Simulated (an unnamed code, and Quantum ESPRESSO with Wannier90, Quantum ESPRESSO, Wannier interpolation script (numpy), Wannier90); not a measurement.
**Fe4N in the unnamed code and in Quantum ESPRESSO with Wannier90**

The same cell of Fe4N goes through two programs. Which numbers are robust?

Method: PBE, plane waves, spinors with spin–orbit coupling; Wannier interpolation, in the unnamed code, and Quantum ESPRESSO with Wannier90.

Most raw output is cut from this account.

## 1. The structure

It takes space group Pm-3m (No. 221, cubic). Conventional cell: a = 3.674 Å, b = 3.674 Å, c = 3.674 Å, α = 90.00°, β = 90.00°, γ = 90.00°. Nearest to Fe lie 2 N at 1.84 Å. Nearest to Fe lie 12 Fe at 2.60 Å. Nearest to N lie 6 Fe at 1.84 Å. Farther neighbours and most contacts between anions are not listed.

The cell is taken from the Materials Project. The cell comes from a database of computed structures and need not be a phase that has been made.

## 2. The state with spin–orbit coupling, the unnamed code

Without spin–orbit coupling the anomalous Hall conductivity of a collinear magnet vanishes, so the run uses two-component states. It also sets the energy scale for the windows of the Wannier step. With the coupling on, the direction of the moments lowers the symmetry and decides which components may be finite. A path through the zone is solved too, as a test for the model.

Starting order: parallel moments, majority spin along (0.58, 0.58, 0.58).

File input.yaml:

```yaml
crystal:
  lattice:
    - [3.673673, 0.0, 0.0]
    - [0.0, 3.673673, 0.0]
    - [0.0, 0.0, 3.673673]
  atoms:
    - { symbol: Fe, position: [0.0, 0.5, 0.5], spin: 2.8, spin_axis: [0.57735027, 0.57735027, 0.57735027] }
    - { symbol: Fe, position: [0.5, 0.5, 0.0], spin: 2.8, spin_axis: [0.57735027, 0.57735027, 0.57735027] }
    - { symbol: Fe, position: [0.5, 0.0, 0.5], spin: 2.8, spin_axis: [0.57735027, 0.57735027, 0.57735027] }
    - { symbol: Fe, position: [0.0, 0.0, 0.0], spin: 2.8, spin_axis: [0.57735027, 0.57735027, 0.57735027] }
    - { symbol: "N", position: [0.5, 0.5, 0.5] }
kpoints:
  mp_grid: { grid: [6, 6, 6] }
  band_path:
    path:
      - [0.0, 0.0, 0.0]
      - [0.0, 0.5, 0.0]
      - [0.5, 0.5, 0.0]
      - [0.0, 0.0, 0.0]
      - [0.5, 0.5, 0.5]
      - [0.0, 0.5, 0.0]
    npoints: 15
scf:
  occupations: { method: fermi_dirac, width: 0.05 }
  n_extra_bands: 45
  max_iter: 120
hamiltonian:
  xc: pbe
  pseudopotentials: { kind: nc_fr }
magnetization:
  noncollinear: true
  spin_orbit: true
basis:
  ecutwfc: 980.0
output:
  write_bands: true
  eigenvalues: true
checkpoint:
  write: ck
```

The run is started by

```bash
> dft run input.yaml --threads 4 --pin off --max-ram 16384MiB --backend cpu --events-out ev --progress --plain --runs-dir out
```

Elapsed: 2.1 min, on 4 threads of Arm Neoverse V1, shared host; peak memory 1.9 GiB; 8.2 min of CPU time.

This step gave:

| Quantity | Value |
| --- | --- |
| Fermi energy | 19.10 eV |
| magnetization | 9.290 μB |

The run ends ferromagnetic, in the typed pattern.

The cutoff lies under the one recommended for these potentials, to save time; total energies need not be converged at it.

## 3. The Wannier set

The dense sums are done on a tight-binding model made from this coarse mesh. The frozen window covers the Fermi energy, where the model has to be best; the outer window reaches high to give the trial orbitals states to project on.

Trial orbitals: Fe 4s, Fe 4p, Fe 3d, N 2s and N 2p (80 spinor functions). The windows are counted from the Fermi energy of the run before: outer to 48.0 eV above it, frozen to 3.0 eV.

input.yaml, the sections that differ from step 2:

```yaml
kpoints:
  mp_grid: { grid: [6, 6, 6] }
checkpoint:
  read: ck
  post_process_only: true
output:
  wannier:
    kmesh: [4, 4, 4]
    projections:
      - { species: Fe, l: s, shell: 4 }
      - { species: Fe, l: p, shell: 4 }
      - { species: Fe, l: d, shell: 3 }
      - { species: "N", l: s, shell: 2 }
      - { species: "N", l: p, shell: 2 }
    seedname: w
    disentanglement:
      window: [0.55, 67.1]
      frozen_window: [0.55, 22.1]
      conv_tol: 1.0e-07
      mix: 1.0
    minimise: true
    conv_tol: 1.0e-05
    max_iter: 1500
    write_tb: true
    ahc: { kmesh: [12, 12, 12], sigma_tolerance_s_per_cm: 10.0 }
# crystal, scf, hamiltonian, magnetization, basis: as in step 2
```

Wall time 28 min (4 threads); peak memory 1.8 GiB.

Numbers from this step:

```
gauge-invariant spread                         : 43.01 Å²
total spread                                   : 54.84 Å²
line searches of the spread                    : 98
subspace iterations                            : 65
mean miss of frozen states between mesh points : 0.002336 eV
```

The run warns that some states missed the solver's threshold; the test on the path below shows whether that reached the model.

## 4. Interpolation on dense meshes

The Berry curvature peaks sharply where spin–orbit coupling splits states near the Fermi energy, so the sum is repeated on finer meshes, and a temperature smooths the occupation step.

A script picks the subspace from the projections, lowers the spread by a short descent, and takes spin and orbital operators from the orthonormalised projections. Pairs of states closer than 0.02 eV are damped in the spin and orbital sums (the key broadening serves the optics alone). Meshes are rounded to multiples of the Wannier mesh, and the results are averaged over the point group, which imposes its zeros and equalities. The tops of the windows are set anew from the energies on the Wannier mesh. Vectors are given as (σ_yz, σ_zx, σ_xy). The axis is that of the majority spin, which the programs print as a positive magnetization (up less down electrons); the magnetic moment of electrons points against their spin, so papers that count along it give the other sign.

File berry.in:

```
seed = w
model = projections
fermi_energy = 19.10385
temperature = 300
threads = 4
electrons = 37
moments = 1.202 1.201 1.201  1.201 1.201 1.202  1.201 1.202 1.201  1.633 1.633 1.633  0.494 0.494 0.494
meshes = 16 16 16  40 40 40  56 56 56
reduce_mesh = true
outer_window = 0.55 66.88
frozen_window = 0.55 22.10
subspace_iterations = 15
spread_steps = 150
start = atomic
broadening = 0.1
plane = -0.5 -0.0 -0.5  1 0 0  0 0 1
plane_points = 61
node_window = 0.2
node_mesh = 10
tight_binding_limit = true
bands_file = bands.tsv
path = 0 0 0  0 0.5 0  0.5 0.5 0  0 0 0  0.5 0.5 0.5  0 0.5 0
check_window = 1.5
```

The run is started by

```bash
> python berry.py berry.in
```

Run time: 5.4 min. Hardware: 4 threads; peak memory 1 GiB.

The model follows the run's bands within 1.5 eV of the Fermi energy to 4.7 meV r.m.s. and 54 meV at worst, inside the 50 and 400 meV that were set as limits.

On the meshes from coarse to fine the Hall conductivity along the spin axis at 300 K reads -1749, -2220 and -1819 S/cm. The last step changes it by about 22 %, so the sum is not converged.

T = 300 K, mesh [56, 56, 56]. Anomalous Hall conductivity, yz = zx = xy against shift of the Fermi energy, zero at the neutral filling:

| shift of the Fermi energy (eV) | anomalous Hall conductivity, yz = zx = xy (S/cm) |
| --- | --- |
| -1.50 | -231 |
| -1.35 | -572 |
| -1.20 | -102 |
| -1.05 | -21.8 |
| -0.95 | -265 |
| -0.80 | -173 |
| -0.65 | -456 |
| -0.50 | -47.2 |
| -0.35 | -197 |
| -0.20 | -694 |
| -0.05 | -1170 |
| 0.00 | -1050 |
| 0.05 | -887 |
| 0.20 | -524 |
| 0.35 | -509 |
| 0.50 | -629 |
| 0.65 | -604 |
| 0.80 | -332 |
| 0.95 | -341 |
| 1.05 | -251 |
| 1.20 | -32.5 |
| 1.35 | -412 |
| 1.50 | -36.9 |

## 5. The state with spin–orbit coupling, Quantum ESPRESSO

The second program starts from the same cell and the same pattern of moments (typed as fractions of the valence charge, somewhat larger).

Starting order: parallel moments, majority spin along (0.58, 0.58, 0.58).

File scf.in:

```
&control
  calculation = 'scf', prefix = 'w', outdir = './tmp', pseudo_dir = './pseudo'
/
&system
  ibrav = 0, nat = 5, ntyp = 2
  ecutwfc = 77
  occupations = 'smearing', smearing = 'fd', degauss = 0.003675
  nbnd = 115
  noncolin = .true., lspinorb = .true.
  starting_magnetization(1) = 0.262, angle1(1) = 54.7356, angle2(1) = 45.0000
/
&electrons
  conv_thr = 1e-09, mixing_beta = 0.4, mixing_mode = 'plain', electron_maxstep = 100
/
CELL_PARAMETERS angstrom
 3.67367300 0.00000000 0.00000000
 0.00000000 3.67367300 0.00000000
 0.00000000 0.00000000 3.67367300
ATOMIC_SPECIES
 Fe 1.0 Fe.upf
 N 1.0 N.upf
ATOMIC_POSITIONS crystal
 Fe 0.00000000 0.50000000 0.50000000
 Fe 0.50000000 0.50000000 0.00000000
 Fe 0.50000000 0.00000000 0.50000000
 Fe 0.00000000 0.00000000 0.00000000
 N 0.50000000 0.50000000 0.50000000
K_POINTS automatic
 6 6 6 0 0 0
```

The run is started by

```bash
> OMP_NUM_THREADS=1 mpirun -n 4 pw.x -nk 4 -in scf.in > scf.out
```

Read from the output:

| Quantity | Value |
| --- | --- |
| Fermi energy | 19.11 eV |
| magnetization | 5.37, 5.37, 5.37 μB |
| absolute magnetization | 9.68 μB |

The run ends ferromagnetic, in the typed pattern.

## 6. States on the Wannier mesh

This interface needs every point of a uniform mesh, without symmetry, and many empty states for the outer window.

File nscf.in:

```
&control
  calculation = 'nscf', prefix = 'w', outdir = './tmp', pseudo_dir = './pseudo', verbosity = 'low'
/
&system
  ibrav = 0, nat = 5, ntyp = 2
  ecutwfc = 77
  occupations = 'smearing', smearing = 'fd', degauss = 0.003675
  nbnd = 194
  noncolin = .true., lspinorb = .true.
  starting_magnetization(1) = 0.262, angle1(1) = 54.7356, angle2(1) = 45.0000
  nosym = .true., noinv = .true.
/
&electrons
  conv_thr = 1e-09, mixing_beta = 0.4, mixing_mode = 'plain', electron_maxstep = 100, diago_full_acc = .true.
/
CELL_PARAMETERS angstrom
 3.67367300 0.00000000 0.00000000
 0.00000000 3.67367300 0.00000000
 0.00000000 0.00000000 3.67367300
ATOMIC_SPECIES
 Fe 1.0 Fe.upf
 N 1.0 N.upf
ATOMIC_POSITIONS crystal
 Fe 0.00000000 0.50000000 0.50000000
 Fe 0.50000000 0.50000000 0.00000000
 Fe 0.50000000 0.00000000 0.50000000
 Fe 0.00000000 0.00000000 0.00000000
 N 0.50000000 0.50000000 0.50000000
K_POINTS crystal
64
 0.0000000000 0.0000000000 0.0000000000 0.01562500
 0.0000000000 0.0000000000 0.2500000000 0.01562500
 0.0000000000 0.0000000000 0.5000000000 0.01562500
 ... (the rest of the uniform mesh)
```

The run is started by

```bash
> OMP_NUM_THREADS=1 mpirun -n 4 pw.x -nk 4 -in nscf.in > nscf.out
```

## 7. Overlaps, projections and spin matrices

Overlaps between neighbouring points give spreads and the position operator; the spin matrices serve the spin current.

File pw2wan.in:

```
&inputpp
  outdir = './tmp', prefix = 'w', seedname = 'w'
  write_mmn = .true., write_amn = .true., write_spn = .true., spn_formatted = .true.
/
```

The run is started by

```bash
> OMP_NUM_THREADS=1 mpirun -n 4 pw2wannier90.x -in pw2wan.in > pw2wannier90.out
```

## 8. Wannier90

Wannier90 first disentangles the subspace, then fixes the gauge.

File w.win:

```
num_wann = 80
num_bands = 162
exclude_bands = 1-32
dis_win_max = 71.98
dis_froz_max = 22.11
dis_num_iter = 200
dis_conv_tol = 1e-7
dis_mix_ratio = 0.8
num_iter = 200
conv_tol = 1e-6
conv_window = 4
num_print_cycles = 50
guiding_centres = true
spinors = true
spn_formatted = true
write_u_matrices = true
begin projections
f=0.000000,0.500000,0.500000:s;p;d
f=0.500000,0.500000,0.000000:s;p;d
f=0.500000,0.000000,0.500000:s;p;d
f=0.000000,0.000000,0.000000:s;p;d
f=0.500000,0.500000,0.500000:s;p
end projections
begin unit_cell_cart
ang
 3.67367300 0.00000000 0.00000000
 0.00000000 3.67367300 0.00000000
 0.00000000 0.00000000 3.67367300
end unit_cell_cart
begin atoms_frac
Fe 0.00000000 0.50000000 0.50000000
Fe 0.50000000 0.50000000 0.00000000
Fe 0.50000000 0.00000000 0.50000000
Fe 0.00000000 0.00000000 0.00000000
N 0.50000000 0.50000000 0.50000000
end atoms_frac
mp_grid = 4 4 4
begin kpoints
 0.0000000000 0.0000000000 0.0000000000
 0.0000000000 0.0000000000 0.2500000000
 0.0000000000 0.0000000000 0.5000000000
 ... (the rest of the uniform mesh)
end kpoints
```

The run is started by

```bash
> OMP_NUM_THREADS=1 mpirun -n 4 wannier90.x w > wannier90.out
```

Read from the output:

```
gauge-invariant spread : 41.09 Å²
diagonal spread        : 0.002164 Å²
off-diagonal spread    : 12.16 Å²
total spread           : 53.26 Å²
```

Interpolated by postw90 (geninterp) along a path through the zone, the model misses the run's bands near the Fermi energy by 7.1 meV r.m.s. (92 meV at most).

## 9. Sums over the zone

The same sums are made on Wannier90's model.

A script takes Wannier90's subspace and gauge as they are, with no iterations of its own, and reads the exact spin matrices. Pairs of states closer than 0.02 eV are damped in the spin and orbital sums (the key broadening serves the optics alone). Meshes are rounded to multiples of the Wannier mesh, and the results are averaged over the point group, which imposes its zeros and equalities. The key l_leaves_out drops the listed p shells from the orbital operator. Vectors are given as (σ_yz, σ_zx, σ_xy). The axis is that of the majority spin, which the programs print as a positive magnetization (up less down electrons); the magnetic moment of electrons points against their spin, so papers that count along it give the other sign.

File berry.in:

```
seed = w
model = wannier90
reduce_mesh = true
fermi_energy = 19.10597
temperature = 300
threads = 4
electrons = 37
moments = 1.136 1.135 1.135  1.135 1.135 1.136  1.135 1.136 1.135  1.540 1.540 1.540  0.019 0.019 0.019
meshes = 16 16 16  40 40 40  56 56 56
outer_window = 0.5 71.98
frozen_window = 0.5 22.11
l_leaves_out = 2 5 8 11  # p shells of the metals
broadening = 0.2
plane = -0.5 -0.0 -0.5  1 0 0  0 0 1
plane_points = 61
node_window = 0.2
node_mesh = 10
```

The run is started by

```bash
> python berry.py berry.in
```

It took 4.4 min on 4 threads; peak memory 1.1 GiB; 13 min of CPU time.

The model follows the run's bands within 1.5 eV of the Fermi energy to 7.1 meV r.m.s. and 92 meV at worst, inside the 50 and 400 meV that were set as limits.

On the meshes from coarse to fine the Hall conductivity along the spin axis at 300 K reads -1630, -1841 and -1739 S/cm. The last step changes it by about 6 %.

## 10. Side by side

Potentials: norm-conserving in the unnamed code, norm-conserving in Quantum ESPRESSO (the same PseudoDojo files). Cutoffs 980 and 1047.6 eV, self-consistent meshes 6×6×6 and 6×6×6, smearing 0.05 and 0.05 eV.

| quantity | unnamed code | Quantum ESPRESSO |
| --- | --- | --- |
| Hall conductivity along the spin axis (S/cm) | -1819 | -1739 |
| miss along the path near the Fermi energy, r.m.s. (eV) | 0.004735 | 0.0071 |

The runs together, line yz. The anomalous Hall conductivity, yz by shift of the Fermi energy, zero at the neutral filling:

| shift of the Fermi energy (eV) | unnamed code (S/cm) | Quantum ESPRESSO (S/cm) |
| --- | --- | --- |
| -1.50 | -231 | -204 |
| -1.35 | -572 | -569 |
| -1.20 | -102 | -102 |
| -1.05 | -21.8 | 22.4 |
| -0.95 | -265 | -175 |
| -0.80 | -173 | -188 |
| -0.65 | -456 | -316 |
| -0.50 | -47.2 | -52.8 |
| -0.35 | -197 | -199 |
| -0.20 | -694 | -706 |
| -0.05 | -1170 | -1180 |
| 0.00 | -1050 | -1004 |
| 0.05 | -887 | -778 |
| 0.20 | -524 | -470 |
| 0.35 | -509 | -391 |
| 0.50 | -629 | -319 |
| 0.65 | -604 | -469 |
| 0.80 | -332 | -346 |
| 0.95 | -341 | -366 |
| 1.05 | -251 | -228 |
| 1.20 | -32.5 | -83.7 |
| 1.35 | -412 | -546 |
| 1.50 | -36.9 | -7.4 |

## 11. By hand

The volume an atom is 9.92 Å³, and its cube root, d = 2.15 Å, serves as a length scale. One conductance quantum over that length gives (e²/h)/d = 3.874×10⁻⁵ S / 2.15×10⁻⁸ cm = 1802 S/cm. The computed -1739 S/cm is -0.97 of that. For a sample with a resistivity of 50 μΩ cm (σ = 2×10⁴ S/cm, a value assumed for the example) the Hall angle would be -1739/20000 = -8.7 %.

## 12. Outcome

```json
{
  "Hall conductivity along the spin axis, the unnamed code": "-1819 S/cm",
  "Hall conductivity along the spin axis, Quantum ESPRESSO": "-1739 S/cm"
}
```

In words: The Hall conductivities, -1819 and -1739, differ by 4.4 % of the larger, which lies inside the last mesh step of the sums (401), so no difference between the programs is shown. In doubt for the unnamed code: the Hall value (not converged in the mesh). A shift of the Fermi energy by ±0.1 eV moves the largest component of the unnamed-code model between -1174 and -729 S/cm. Over the scan the two curves (yz) lie furthest apart at a shift of -0.60 eV (-294 against 43.6), which is 29 % of the larger curve's peak. Both models are summed by one script on like meshes, so this tests the states and the Wannier functions, not the sum. The spin operators differ too: projected for the unnamed code, exact for Quantum ESPRESSO. postw90, at 0 K, on coarse meshes and at the typed Fermi energy, gives a Hall vector of (-635, -610, -524) S/cm on 12×12×12; sums at 0 K on such meshes scatter widely, and this one lies far from the dense value. The self-consistent runs give net moments of 9.29 and 9.30 μB a cell. No headline spin Hall value is taken, since the listed components don't have their spin along these moments. Only the intrinsic part is computed; wherever there are carriers, scattering adds side-jump and skew parts of either sign. The typed magnetic state was kept; it was not shown to be the lowest, and a real sample may order otherwise. The cell comes from a database of computed structures and need not be a phase that has been made.

[Logs and program files are shortened in this print: banners, set-up blocks, solver, clock and traceback lines can be left out without a mark of their own.]

[Logs are printed without paths, hosts, clocks, repeated set-up lines and the standing remarks that a program may print on its own settings, such as how far it seeks lower states.]

[Hosts, paths, dates, database ids (printed as entryN), source tags and the programs' standing remarks are cut or masked in the printed files.]

[Where a cell is said to come from a database of computed structures, the database is the Materials Project.]

[Lattice constants of own cells that a recipe calls measured were typed without a cited source.]

[This study's Quantum ESPRESSO runs used version 7.5.]
